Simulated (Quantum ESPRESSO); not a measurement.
# NaCl (Fm-3m): modes at Γ and the response to a field, part 2 of 2

Aim: the zone-centre modes of NaCl (Fm-3m).

Quantum ESPRESSO 7.5; DFT LDA, scalar-relativistic, plane waves, PseudoDojo norm-conserving pseudopotentials.

So far. Step 2 (A probe with smearing): A gap of 4.7 eV opens on this mesh, so the crystal is taken as an insulator; the start stands at -2.2 GPa. Step 4 (Ground state): The cell stands at -0.002 GPa, close enough for phonons. The relaxed cell has a = 5.466 Å (conventional setting).

The database entry behind the starting cell differs from later determinations by our own check (an axis about 0.4 % short against later determinations), so it need not match the best structure at ambient conditions.

### Step 5. Zone-centre response

At q = 0 one unit cell holds all displacements; symmetry groups them into irreducible representations that are solved one by one. The response to a field gives ε∞ and the Born charges, which polar modes need.

Contents of ph.in:

```
phonons
 &inputph
    prefix='x',
    outdir='./tmp',
    fildyn='g.dyn',
    tr2_ph=1.0d-18,
    epsil=.true.,
 /
0.000000000000 0.000000000000 0.000000000000
```

The run is started by

```console
$ OMP_NUM_THREADS=1 mpirun -n 4 ph.x -nk 4 -in ph.in > ph.out
```

What it wrote:

```text
[banners, grids, parts of the stress and lines that vanish by symmetry left out]
[banner, memory and clock lines left out]
Program PHONON v.7.5

     ./tmp/x.save/

     IMPORTANT: XC functional enforced from input :
     Exchange-correlation= PW
                           (   1   4   0   0   0   0   0)
     Any further DFT definition will be discarded
     Please, verify this is what you really want

     G-vector sticks info

     Reading collected, re-writing distributed wavefunctions in ./tmp/

     Number and degeneracy of irreps per q-point
       N         xq(1)         xq(2)         xq(3)   N irreps
       1   0.000000000   0.000000000   0.000000000       2
        3   3

     Calculation of q =    0.0000000   0.0000000   0.0000000

     phonons

     bravais-lattice index     =            2
     lattice parameter (alat)  =      10.3291  a.u.
     unit-cell volume          =     275.5008 (a.u.)^3
     number of atoms/cell      =            2
     number of atomic types    =            2
     kinetic-energy cut-off    =      97.0000  Ry
     charge density cut-off    =     388.0000  Ry
     convergence threshold     =      1.0E-18
     beta                      =       0.7000
     number of iterations used =            4
     Exchange-correlation= PW
                           (   1   4   0   0   0   0   0)

     celldm(1)=   10.32906  celldm(2)=    0.00000  celldm(3)=    0.00000
     celldm(4)=    0.00000  celldm(5)=    0.00000  celldm(6)=    0.00000

     crystal axes: (cart. coord. in units of alat)
               a(1) = ( -0.5000  0.0000  0.5000 )
               a(2) = (  0.0000  0.5000  0.5000 )
               a(3) = ( -0.5000  0.5000  0.0000 )

     reciprocal axes: (cart. coord. in units 2 pi/alat)
               b(1) = ( -1.0000 -1.0000  1.0000 )
               b(2) = (  1.0000  1.0000  1.0000 )
               b(3) = ( -1.0000  1.0000 -1.0000 )

     Atoms inside the unit cell:

     Cartesian axes

     site n.  atom      mass           positions (alat units)
        1  Na     22.9898   tau(    1) = (    0.00000    0.00000    0.00000  )
        2  Cl     35.4500   tau(    2) = (   -0.50000    0.50000    0.50000  )

     Computing dynamical matrix for
                    q = (   0.0000000   0.0000000   0.0000000 )

     49 Sym.Ops. (with q -> -q+G )

     G cutoff = 1048.5615  (  35629 G-vectors)     FFT grid: ( 45, 45, 45)
     number of k points=    29
                       cart. coord. in units 2pi/alat
        k(    1) = (   0.0000000   0.0000000   0.0000000), wk =   0.0039062
        k(    2) = (  -0.1250000   0.1250000  -0.1250000), wk =   0.0312500
        k(    3) = (  -0.2500000   0.2500000  -0.2500000), wk =   0.0312500
        [... further k-points left out ...]

     PseudoPot. # 1 for Na read from file:
     ./pseudo/Na.upf
     Pseudo is Norm-conserving, Zval =  9.0
     Using radial grid of 1968 points,  4 beta functions with:
                l(1) =   0
                l(2) =   0
                l(3) =   1
                l(4) =   1

     PseudoPot. # 2 for Cl read from file:
     ./pseudo/Cl.upf
     Pseudo is Norm-conserving + core correction, Zval =  7.0
     Using radial grid of 1016 points,  6 beta functions with:
                l(1) =   0
                l(2) =   0
                l(3) =   1
                l(4) =   1
                l(5) =   2
                l(6) =   2

     Mode symmetry, O_h (m-3m)  point group:

     Electric field:
     Dielectric constant
     Born effective charges as d Force / d E

     Atomic displacements:
     There are    2 irreducible representations

     Representation     1      3 modes -  To be done

     Representation     2      3 modes -  To be done

     Alpha used in Ewald sum =   2.8000

     Electric Fields Calculation

      iter #   1   av.it.:   6.0
      thresh= 1.000E-02 alpha_mix =  0.700 |ddv_scf|^2 =  4.905E-08

      iter #   2   av.it.:  12.1
      thresh= 2.215E-05 alpha_mix =  0.700 |ddv_scf|^2 =  7.291E-09

      iter #   3   av.it.:  11.7
      thresh= 8.539E-06 alpha_mix =  0.700 |ddv_scf|^2 =  3.259E-11

      iter #   4   av.it.:  12.0
      thresh= 5.708E-07 alpha_mix =  0.700 |ddv_scf|^2 =  3.322E-13

      iter #   5   av.it.:  12.0
      thresh= 5.764E-08 alpha_mix =  0.700 |ddv_scf|^2 =  2.268E-15

      iter #   6   av.it.:  12.0
      thresh= 4.763E-09 alpha_mix =  0.700 |ddv_scf|^2 =  7.480E-18

      iter #   7   av.it.:  13.1
      thresh= 2.735E-10 alpha_mix =  0.700 |ddv_scf|^2 =  2.232E-20

     End of electric fields calculation

          Dielectric constant in cartesian axis

          (       2.677455638       0.000000000       0.000000000 )
          (       0.000000000       2.677455638      -0.000000000 )
          (       0.000000000      -0.000000000       2.677455638 )

          Effective charges (d Force / dE) in cartesian axis without acoustic sum rule applied (asr)

           atom    1  Na    Mean Z*:        1.07338
      Ex  (        1.07338       -0.00000       -0.00000 )
      Ey  (       -0.00000        1.07338       -0.00000 )
      Ez  (       -0.00000       -0.00000        1.07338 )
           atom    2  Cl    Mean Z*:       -1.07382
      Ex  (       -1.07382       -0.00000        0.00000 )
      Ey  (       -0.00000       -1.07382       -0.00000 )
      Ez  (        0.00000       -0.00000       -1.07382 )

          Effective charges Sum: Mean:       -0.00045
             -0.00045       -0.00000       -0.00000
             -0.00000       -0.00045       -0.00000
              0.00000       -0.00000       -0.00045

          Effective charges (d Force / dE) in cartesian axis with asr applied:
           atom    1  Na    Mean Z*:        1.07360
      E*x (        1.07360       -0.00000       -0.00000 )
      E*y (       -0.00000        1.07360        0.00000 )
      E*z (       -0.00000        0.00000        1.07360 )
           atom    2  Cl    Mean Z*:       -1.07360
      E*x (       -1.07360        0.00000        0.00000 )
      E*y (        0.00000       -1.07360       -0.00000 )
      E*z (        0.00000       -0.00000       -1.07360 )

     Representation #   1 modes #   1   2   3

     Self-consistent Calculation

      iter #   1   av.it.:   6.0
      thresh= 1.000E-02 alpha_mix =  0.700 |ddv_scf|^2 =  2.268E-07

      iter #   2   av.it.:  12.5
      thresh= 4.762E-05 alpha_mix =  0.700 |ddv_scf|^2 =  2.748E-08

      iter #   3   av.it.:  12.0
      thresh= 1.658E-05 alpha_mix =  0.700 |ddv_scf|^2 =  2.989E-10

      iter #   4   av.it.:  12.0
      thresh= 1.729E-06 alpha_mix =  0.700 |ddv_scf|^2 =  9.830E-13

      iter #   5   av.it.:  12.7
      thresh= 9.915E-08 alpha_mix =  0.700 |ddv_scf|^2 =  1.322E-14

      iter #   6   av.it.:  12.6
      thresh= 1.150E-08 alpha_mix =  0.700 |ddv_scf|^2 =  2.648E-17

      iter #   7   av.it.:  13.0
      thresh= 5.145E-10 alpha_mix =  0.700 |ddv_scf|^2 =  3.670E-19

     End of self-consistent calculation

     Convergence has been achieved

     Representation #   2 modes #   4   5   6

     Self-consistent Calculation

      iter #   1   av.it.:   7.7
      thresh= 1.000E-02 alpha_mix =  0.700 |ddv_scf|^2 =  1.070E-06

      iter #   2   av.it.:  12.7
      thresh= 1.034E-04 alpha_mix =  0.700 |ddv_scf|^2 =  1.127E-08

      iter #   3   av.it.:  12.9
      thresh= 1.062E-05 alpha_mix =  0.700 |ddv_scf|^2 =  1.645E-09

      iter #   4   av.it.:  12.3
      thresh= 4.055E-06 alpha_mix =  0.700 |ddv_scf|^2 =  4.376E-12

      iter #   5   av.it.:  12.9
      thresh= 2.092E-07 alpha_mix =  0.700 |ddv_scf|^2 =  1.801E-14

      iter #   6   av.it.:  12.3
      thresh= 1.342E-08 alpha_mix =  0.700 |ddv_scf|^2 =  1.511E-16

      iter #   7   av.it.:  12.8
      thresh= 1.229E-09 alpha_mix =  0.700 |ddv_scf|^2 =  1.880E-18

      iter #   8   av.it.:  13.1
      thresh= 1.371E-10 alpha_mix =  0.700 |ddv_scf|^2 =  4.822E-21

     End of self-consistent calculation

     Convergence has been achieved

     Number of q in the star =    1
     List of q in the star:
          1   0.000000000   0.000000000   0.000000000

          Dielectric constant in cartesian axis

          (       2.677455638       0.000000000       0.000000000 )
          (       0.000000000       2.677455638      -0.000000000 )
          (       0.000000000      -0.000000000       2.677455638 )

          Effective charges (d Force / dE) in cartesian axis without acoustic sum rule applied (asr)

           atom    1  Na    Mean Z*:        1.07338
      Ex  (        1.07338       -0.00000       -0.00000 )
      Ey  (       -0.00000        1.07338       -0.00000 )
      Ez  (       -0.00000       -0.00000        1.07338 )
           atom    2  Cl    Mean Z*:       -1.07382
      Ex  (       -1.07382       -0.00000        0.00000 )
      Ey  (       -0.00000       -1.07382       -0.00000 )
      Ez  (        0.00000       -0.00000       -1.07382 )

          Effective charges Sum: Mean:       -0.00045
             -0.00045       -0.00000       -0.00000
             -0.00000       -0.00045       -0.00000
              0.00000       -0.00000       -0.00045

          Effective charges (d Force / dE) in cartesian axis with asr applied:
           atom    1  Na    Mean Z*:        1.07360
      E*x (        1.07360       -0.00000       -0.00000 )
      E*y (       -0.00000        1.07360        0.00000 )
      E*z (       -0.00000        0.00000        1.07360 )
           atom    2  Cl    Mean Z*:       -1.07360
      E*x (       -1.07360        0.00000        0.00000 )
      E*y (        0.00000       -1.07360       -0.00000 )
      E*z (        0.00000       -0.00000       -1.07360 )

     Diagonalizing the dynamical matrix

     q = (    0.000000000   0.000000000   0.000000000 )

 **************************************************************************
     freq (    1) =       0.112350 [THz] =       3.747579 [cm-1]
     freq (    2) =       0.112350 [THz] =       3.747579 [cm-1]
     freq (    3) =       0.112350 [THz] =       3.747579 [cm-1]
     freq (    4) =       5.652087 [THz] =     188.533322 [cm-1]
     freq (    5) =       5.652087 [THz] =     188.533322 [cm-1]
     freq (    6) =       5.652087 [THz] =     188.533322 [cm-1]
 **************************************************************************

     Mode symmetry, O_h (m-3m)  point group:

     freq (   1-   3) =          3.7  [cm-1]   --> T_1u G_15  G_4- I
     freq (   4-   6) =        188.5  [cm-1]   --> T_1u G_15  G_4- I
```

Elapsed: 1.8 min, on 4 MPI ranks of Arm Neoverse V2, shared host.

Read from the output:

- miss of the charge sum rule: 4.40e-4 e
- largest acoustic frequency at the zone centre before the sum rule: 3.75 cm⁻¹
- highest optical zone-centre mode (no LO-TO term): 188.5 cm⁻¹
- lowest optical zone-centre mode: 188.5 cm⁻¹
- mean high-frequency dielectric constant: 2.678
- largest Born charge in size (third of the trace): 1.074 e

Born charge (rows field, columns displacement), before the sum rule (e), principal values of the symmetric part by kind of site:

| atom | atoms with these values | low | middle | high | mean |
| --- | --- | --- | --- | --- | --- |
| Na1 | 1 | 1.07 | 1.07 | 1.07 | 1.07 |
| Cl2 | 1 | -1.07 | -1.07 | -1.07 | -1.07 |

In full for Cl2:

```
-1.07  0.00  0.00
 0.00 -1.07  0.00
 0.00  0.00 -1.07
```

High-frequency dielectric tensor:

```
2.68 0.00 0.00
0.00 2.68 0.00
0.00 0.00 2.68
```

The acoustic modes at Γ come out as far as 3.8 cm⁻¹ from zero, where they should vanish, a small numerical error; the Born charges miss their sum rule by 4.4e-4 e, which is good.

### Step 6. Zone-centre analysis

A rigid shift of the crystal must cost nothing, but grids and finite bases break this; the acoustic sum rule is imposed before the matrix is diagonalised again. With Born charges the intensities follow, and the static dielectric tensor.

Contents of dynmat.in:

```
 &input
    fildyn='g.dyn',
    asr='simple',
    fileig='dynmat.eig',
    lperm=.true.,
 /
```

The run is started by

```console
$ dynmat.x -in dynmat.in > dynmat.out
```

What it wrote:

```text
[banner, memory and clock lines left out]
Program DYNMAT v.7.5

     Reading Dynamical Matrix from file g.dyn
     ...Force constants read
     ...epsilon and Z* read
     A direction for q was not specified:TO-LO splitting will be absent

     Polarizability (A^3 units)
     multiply by 0.641374 for Clausius-Mossotti correction
         5.449636    0.000000    0.000000
         0.000000    5.449636   -0.000000
         0.000000   -0.000000    5.449636

     IR activities are in (D/A)^2/amu units

# mode   [cm-1]    [THz]      IR
    1     -0.00   -0.0000    0.0000
    2     -0.00   -0.0000    0.0000
    3     -0.00   -0.0000    0.0000
    4    188.47    5.6503    1.9068
    5    188.47    5.6503    1.9068
    6    188.47    5.6503    1.9068

Electronic dielectric permittivity tensor (relative, adimensional)
         2.677456    0.000000    0.000000
         0.000000    2.677456   -0.000000
         0.000000   -0.000000    2.677456

 ... with zone-center polar mode contributions
         5.481798    0.000000    0.000000
         0.000000    5.481798    0.000000
         0.000000    0.000000    5.481798
```

Elapsed: 0.46 s, on 1 thread.

Read from the output:

| Item | Value |
| --- | --- |
| mean static dielectric constant | 5.482 |

Unit eigenvectors of the mass-weighted matrix after the sum rule; no LO-TO term. Modes at Γ, with each element's share of the kinetic energy:

| mode | frequency (cm⁻¹) | symmetry | Na % | Cl % |
| --- | --- | --- | --- | --- |
| 1 | 0.0 | acoustic | 39 | 61 |
| 2 | 0.0 | acoustic | 39 | 61 |
| 3 | 0.0 | acoustic | 39 | 61 |
| 4 | 188.5 | T1u | 61 | 39 |
| 5 | 188.5 | T1u | 61 | 39 |
| 6 | 188.5 | T1u | 61 | 39 |

Displacements in mode 5 (188.5 cm⁻¹), the largest set to 1:
```
Na1  0.00  0.00  1.00
Cl2  0.00  0.00 -0.65
```

Degenerate modes summed, no LO-TO term. Lines of the infrared spectrum (strongest = 100):

| position (cm⁻¹) | lines merged | label | IR intensity, relative |
| --- | --- | --- | --- |
| 188 | 3 | T1u | 100 |

Static dielectric tensor (ions relaxed, fixed cell):

```
5.48 0.00 0.00
0.00 5.48 0.00
0.00 0.00 5.48
```

The rule moves no optical mode by more than 0.1 cm⁻¹.

### Step 7. Modes along a direction of q (1 0 0)

A longitudinal polar mode sets up a macroscopic field that stiffens it; the term hangs on the direction from which q goes to zero.

Contents of dynmat.in:

```
 &input
    fildyn='g.dyn',
    asr='simple',
    fileig='dynmat.eig',
    q(1)=1.0,
    q(2)=0.0,
    q(3)=0.0,
 /
```

The run is started by

```console
$ dynmat.x -in dynmat.in > dynmat.out
```

What it wrote:

```text
[banner, memory and clock lines left out]
Program DYNMAT v.7.5

     Reading Dynamical Matrix from file g.dyn
     ...Force constants read
     ...epsilon and Z* read

     Polarizability (A^3 units)
     multiply by 0.641374 for Clausius-Mossotti correction
         5.449636    0.000000    0.000000
         0.000000    5.449636   -0.000000
         0.000000   -0.000000    5.449636

     IR activities are in (D/A)^2/amu units

# mode   [cm-1]    [THz]      IR
    1     -0.00   -0.0000    0.0000
    2     -0.00   -0.0000    0.0000
    3     -0.00   -0.0000    0.0000
    4    188.47    5.6503    1.9068
    5    188.47    5.6503    1.9068
    6    269.68    8.0849    1.9068
```

Run time: 0.46 s. Hardware: 1 thread.

Read from the output:

* highest mode moved by the LO-TO term: 269.7 cm⁻¹

Zone-centre frequencies as printed; negative means imaginary. Modes:

| mode | frequency (cm⁻¹) |
| --- | --- |
| 1 | 0 |
| 2 | 0 |
| 3 | 0 |
| 4 | 188.5 |
| 5 | 188.5 |
| 6 | 269.7 |

The field moves one mode, from 188 to 270 cm⁻¹; the others stay.

### Step 8. Results

```yaml
space_group_after_relaxation: Fm-3m
volume_per_atom: 20.4 Å³
gap_on_the_k_mesh: 5.07 eV
highest_optical_zone_centre_mode_no_lo_to_term: 188.5 cm⁻¹
highest_mode_moved_by_the_lo_to_term: 269.7 cm⁻¹
mean_high_frequency_dielectric_constant: 2.68
largest_born_charge_in_size_third_of_the_trace: 1.07 e
mean_static_dielectric_constant: 5.48
imaginary_optical_modes_at_the_zone_centre_no_q_mesh_in_this_session: none
```

In words: At the LDA level the optical modes of NaCl (Fm-3m) at the zone centre (no LO-TO term) lie at 188 cm⁻¹. Along the directions run, the highest mode that the macroscopic field moves lies at 270 cm⁻¹. Lattice motion raises the mean dielectric constant from 2.678 to 5.482. The Born charge of Cl is -1.074 e against a formal charge of -1, close to the ionic value. The Lyddane-Sachs-Teller relation holds: (ωLO/ωTO)² is 2.05 and ε₀/ε∞ is 2.05. These are harmonic frequencies at zero temperature: anharmonic shifts and linewidths and thermal expansion are left out.

[Host names and launcher messages were left out of these logs when they were recorded.]

[Logs are printed without paths, hosts, clocks, repeated set-up lines and the standing remarks that a program may print on its own settings, such as how far it seeks lower states.]

[Hosts, paths, dates, database ids (printed as entryN), source tags and the programs' standing remarks are cut or masked in the printed files.]
